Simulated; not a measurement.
# Ca2Ge: electronic free energy of the static lattice less the lowest against volume, fitted and tested on a withheld row

System: Ca2Ge, 2 Ca and 1 Ge in the cell, space group Fm-3m. From the study “Ca2Ge: band edges against volume”.

Method: DFT LDA, scalar-relativistic, plane waves, PAW. Settings shared by all rows: cutoff 420 eV, 8×8×8 k-mesh, Gaussian occupations, smearing width 0.02 eV. A parabola through the 4 points from -2.1 to 2.9 GPa with the conduction minimum at X gives a gap of 0.45 eV and a slope of -36 meV/GPa at zero pressure. Semilocal functionals usually give gaps that are too small, and light masses that are too light along with them. Spin–orbit coupling is left out, which can shift and split bands of the heavier elements.

Each row is one run; the cell is scaled evenly and the fractional positions agree within 0.0002.

Results; the value marked ? is withheld (times on 4 threads of Arm Neoverse V2, shared host):

```csv
volume (Å³/atom),electronic free energy of the static lattice less the lowest (meV/atom),time
24.428,104.3,0.68 s
25.864,40.3,0.89 s
27.014,11.4,0.76 s
27.876,0.2,0.77 s
29.6,0.0,0.8 s
30.463,?,0.79 s
```

**Question.** Fit the rows given and predict the electronic free energy of the static lattice less the lowest at volume = 30.463 Å³/atom.

**Law.** Energy against volume follows the Birch–Murnaghan form, which is a polynomial in the Eulerian strain: second order (which fixes B′ at 4), a parabola in t = (V/27.876)^(−2/3) − 1. In symbols, E = c0 + c1 t + c2 t², with electronic free energy of the static lattice less the lowest in meV/atom.

**Fit.** Least squares on 5 rows gives c0 = 0.2663, c1 = 343 and c2 = 8561.06.

| volume (Å³/atom) | t | computed | fit | computed − fit |
| --- | --- | --- | --- | --- |
| 24.428 | 0.092014 | 104.3 | 104.31 | -0.01 |
| 25.864 | 0.051211 | 40.3 | 40.28 | 0.02 |
| 27.014 | 0.021161 | 11.4 | 11.36 | 0.04 |
| 27.876 | 0 | 0.2 | 0.27 | -0.07 |
| 29.6 | -0.039216 | 0.0 | -0.02 | 0.02 |

The slope vanishes at t = -0.02003, so the minimum lies at V = 27.876 × (1 + t)^(−3/2) = 28.74 Å³/atom. There B = V d²E/dV² = (4/9)(1 + t)² (d²E/dt²) / V = 40.7 GPa.

**Prediction.** At volume = 30.463 Å³/atom, t = -0.057448, so the law predicts 8.82 meV/atom. The computed value is 8.9 meV/atom, 0.08 above the prediction. The row lies beyond the fitted rows, so this is an extrapolation. The miss is 2.3 times the rms residual of the fit, 0.04.

[Launcher and loader lines and one remark on files are left out of these logs.]

[Logs are printed without paths, hosts, clocks, repeated set-up lines and the standing remarks that a program may print on its own settings, such as how far it seeks lower states.]

[Hosts, paths, dates, database ids (printed as entryN), source tags and the programs' standing remarks are cut or masked in the printed files.]
